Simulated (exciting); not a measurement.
**Na K-edge absorption of NaYS2, all-electron BSE**

How far do the exchange and direct terms reshape the Na K edge of NaYS2?

Main program and level: exciting sodium; X-ray absorption, core-level Bethe-Salpeter equation, exchange and statically screened direct term, Tamm-Dancoff, all-electron LAPW+lo LDA.

### 1. The structure

Symmetry: R-3m, No. 166, trigonal system. Conventional cell: a = 3.960 Å, b = 3.960 Å, c = 19.867 Å, α = 90.00°, β = 90.00°, γ = 120.00°. Nearest to Y lie 6 S at 2.74 Å. Nearest to S lie 3 Y at 2.74 Å and 3 Na at 2.91 Å. Nearest to Na lie 6 S at 2.91 Å. Farther neighbours and most contacts between anions are not listed.

Coordinates:

```
Y S Na
1.0
     1.98020    1.14327    6.62233
    -1.98020    1.14327    6.62233
     0.00000   -2.28654    6.62233
Y S Na
1 2 1
Direct
  0.50000 0.50000 0.50000
  0.75740 0.75740 0.75740
  0.24260 0.24260 0.24260
  0.00000 0.00000 0.00000
```

Differences between curves are given as r.m.s. difference over r.m.s. height.

### 2. Ground state

The species files are the program's own, with muffin-tin radii set in the input.

Contents of input.xml:

```
<input>
  <title>NaYS2</title>
  <structure speciespath="." autormt="false" epslat="1.0e-5">
    <crystal>
      <basevect>3.7420356713 2.1604653020 12.5143963036</basevect>
      <basevect>-3.7420356713 2.1604653020 12.5143963036</basevect>
      <basevect>0.0000000000 -4.3209306043 12.5143963036</basevect>
    </crystal>
    <species speciesfile="Y.xml" rmt="2.464">
      <atom coord="0.5000000000 0.5000000000 0.5000000000"/>
    </species>
    <species speciesfile="S.xml" rmt="2.300">
      <atom coord="0.7574000000 0.7574000000 0.7574000000"/>
      <atom coord="0.2426000000 0.2426000000 0.2426000000"/>
    </species>
    <species speciesfile="Na.xml" rmt="2.300">
      <atom coord="0.0000000000 0.0000000000 0.0000000000"/>
    </species>
  </structure>
  <groundstate do="fromscratch" xctype="LDA_PW" ngridk="3 3 3" rgkmax="7" gmaxvr="14" nempty="8" swidth="0.001" maxscl="100" epsengy="1e-5"/>
</input>
```

The run is started by

```
> OMP_NUM_THREADS=1 mpirun -n 2 exciting
```

What it wrote:

```text
EXCITING SODIUM started
********************************************************************************
* Ground-state run starting from atomic densities                              *
********************************************************************************
+ Starting initialization                                                      +
 Lattice vectors (cartesian) :
      3.7420356713      2.1604653020     12.5143963036
     -3.7420356713      2.1604653020     12.5143963036
      0.0000000000     -4.3209306043     12.5143963036
 Reciprocal lattice vectors (cartesian) :
      0.8395410759      0.4847092662      0.1673588603
     -0.8395410759      0.4847092662      0.1673588603
      0.0000000000     -0.9694185324      0.1673588603
 Unit cell volume                           :     607.0386918305
 Brillouin zone volume                      :       0.4086233988
 Species :    1 (Y)
     parameters loaded from                 :    Y.xml
     name                                   :    yttrium
     nuclear charge                         :     -39.00000000
     electronic charge                      :      39.00000000
     atomic mass                            :  162065.45020000
     muffin-tin radius                      :       2.46400000
     # of radial points in muffin-tin       :     400
     atomic positions (lattice) :
       1 :   0.00000000  0.00000000  0.00000000
 Species :    2 (S)
     parameters loaded from                 :    S.xml
     name                                   :    sulphur
     nuclear charge                         :     -16.00000000
     electronic charge                      :      16.00000000
     atomic mass                            :   58452.74216000
     muffin-tin radius                      :       2.30000000
     # of radial points in muffin-tin       :     300
     atomic positions (lattice) :
       1 :   0.25740000  0.25740000  0.25740000
       2 :   0.74260000  0.74260000  0.74260000
 Species :    3 (Na)
     parameters loaded from                 :    Na.xml
     name                                   :    sodium
     nuclear charge                         :     -11.00000000
     electronic charge                      :      11.00000000
     atomic mass                            :   41907.78700000
     muffin-tin radius                      :       2.30000000
     # of radial points in muffin-tin       :     300
     atomic positions (lattice) :
       1 :   0.50000000  0.50000000  0.50000000
 Total number of atoms per unit cell        :       4
 Spin treatment                             :    spin-unpolarised
 Number of Bravais lattice symmetries       :      12
 Number of crystal symmetries               :      12
 k-point grid                               :       3    3    3
 Total number of k-points                   :       6
 k-point set is reduced with crystal symmetries
 R^MT_min * |G+k|_max (rgkmax)              :       7.00000000
 Species with R^MT_min                      :       2 (S)
 Maximum |G+k| for APW functions            :       3.04347826
 Maximum |G| for potential and density      :      14.00000000
 G-vector grid sizes                        :      60    60    60
 Total number of G-vectors                  :   28171
 Maximum angular momentum used for
     APW functions                          :       8
     computing H and O matrix elements      :       8
     potential and density                  :       8
     inner part of muffin-tin               :       2
 Total nuclear charge                       :     -82.00000000
 Total electronic charge                    :      82.00000000
 Total core charge                          :      50.00000000
 Total valence charge                       :      32.00000000
 Number of empty states                     :       8
 Total number of valence states             :      25
 Maximum Hamiltonian size                   :     330
 Maximum number of plane-waves              :     301
 Total number of local-orbitals             :      29
 Exchange-correlation type                  :       3
     Perdew-Wang, Phys. Rev. B 45, 13244 (1992)
 Smearing scheme                            :    Gaussian
 Smearing width                             :       0.00100000
 Using multisecant Broyden potential mixing
+ Ending initialization                                                        +
********************************************************************************
* Groundstate module started                                                   *
********************************************************************************
 Output level for this task is set to normal
+ Self-consistent loop started                                                 +
 Density and potential initialised from atomic data
+ SCF iteration number :    1                                                  +
 Total energy                               :     -4340.24892546
 _______________________________________________________________
 Fermi energy                               :         0.12625850
 Kinetic energy                             :      4448.50807515
 Coulomb energy                             :     -8620.19654254
 Exchange energy                            :      -161.65351894
 Correlation energy                         :        -6.90693914
 DOS at Fermi energy (states/Ha/cell)       :         0.00000000
 Electron charges :
     core                                   :        50.00000000
     core leakage                           :         0.00009591
     valence                                :        32.00000000
     interstitial                           :         5.29188210
     charge in muffin-tin spheres :
                  atom     1     Y          :        36.34653519
                  atom     2     S          :        15.15237403
                  atom     3     S          :        15.15237403
                  atom     4    Na          :        10.05683465
     total charge in muffin-tins            :        76.70811790
     total charge                           :        82.00000000
 Estimated fundamental gap                  :         0.12374507
        valence-band maximum at    1      0.0000  0.0000  0.0000
     conduction-band minimum at    6      0.6667  0.3333  0.3333
[... further iterations ...]
| Convergence targets achieved. Performing final SCF iteration                 +
 Total energy                               :     -4339.92437973
 _______________________________________________________________
 Fermi energy                               :         0.14510943
 Kinetic energy                             :      4448.12221895
 Coulomb energy                             :     -8619.62767704
 Exchange energy                            :      -161.51963161
 Correlation energy                         :        -6.89929003
 DOS at Fermi energy (states/Ha/cell)       :         0.00000000
 Electron charges :
     core                                   :        50.00000000
     core leakage                           :         0.00009664
     valence                                :        32.00000000
     interstitial                           :         5.65444014
     charge in muffin-tin spheres :
                  atom     1     Y          :        36.51793626
                  atom     2     S          :        14.86793320
                  atom     3     S          :        14.86793320
                  atom     4    Na          :        10.09175719
     total charge in muffin-tins            :        76.34555986
     total charge                           :        82.00000000
 Estimated fundamental gap                  :         0.08603883
        valence-band maximum at    1      0.0000  0.0000  0.0000
     conduction-band minimum at    6      0.6667  0.3333  0.3333
+ Self-consistent loop stopped                                                 +
 STATE.OUT is written
********************************************************************************
* Groundstate module stopped                                                   *
********************************************************************************
 Total time spent (seconds)                 :        23.53
- CAUTION! Warnings have been written in file WARNING.OUT !                    -
| EXCITING SODIUM stopped                                                      =
```

It took 26 s on 2 MPI ranks of AMD EPYC 9R14 (Zen 4), shared host.

The warnings file holds hints only, no warning.

The mesh shows a gap of 2.34 eV. Core levels (Dirac, from the valence top):

```tsv
atom	level	energy (eV)
Na	1s1/2	-1021.5
```

### 3. A richer basis for the empty states

Each species file gets more local orbitals, built from u and its energy derivative at 0.15 Ha and u at 0.9 Ha.

input.xml is that of step 2.

Contents of SPECIES.xml, added lines:

```
<lo l="L">  <!-- L = 0, 1, 2 -->
  <wf matchingOrder="0" trialEnergy="0.1500" searchE="false"/>
  <wf matchingOrder="1" trialEnergy="0.1500" searchE="false"/>
  <wf matchingOrder="0" trialEnergy="0.9000" searchE="false"/>
</lo>
```

The run is started by

```
> OMP_NUM_THREADS=1 mpirun -n 2 exciting
```

What it wrote:

```text
EXCITING SODIUM started
********************************************************************************
* Ground-state run starting from atomic densities                              *
********************************************************************************
+ Starting initialization                                                      +
[... lattice and species ...]
 Spin treatment                             :    spin-unpolarised
 Number of Bravais lattice symmetries       :      12
[...]
+ Self-consistent loop stopped                                                 +
 STATE.OUT is written
********************************************************************************
* Groundstate module stopped                                                   *
********************************************************************************
 Total time spent (seconds)                 :        24.61
- CAUTION! Warnings have been written in file WARNING.OUT !                    -
| EXCITING SODIUM stopped                                                      =
[key lines of the parts left out:]
Total energy                               :     -4339.92522822
Fermi energy                               :         0.14539822
```

It took 26 s on 2 MPI ranks.

Against the first ground state the total energy moves by -6 meV an atom and the gap by 0.00 eV.

(Continued in part 2 of 3.)

[Banner, clock and machine lines of the logs are left out without a mark of their own.]

[Logs are printed without paths, hosts, clocks, repeated set-up lines and the standing remarks that a program may print on its own settings, such as how far it seeks lower states.]

[Hosts, paths, dates, database ids (printed as entryN), source tags and the programs' standing remarks are cut or masked in the printed files.]
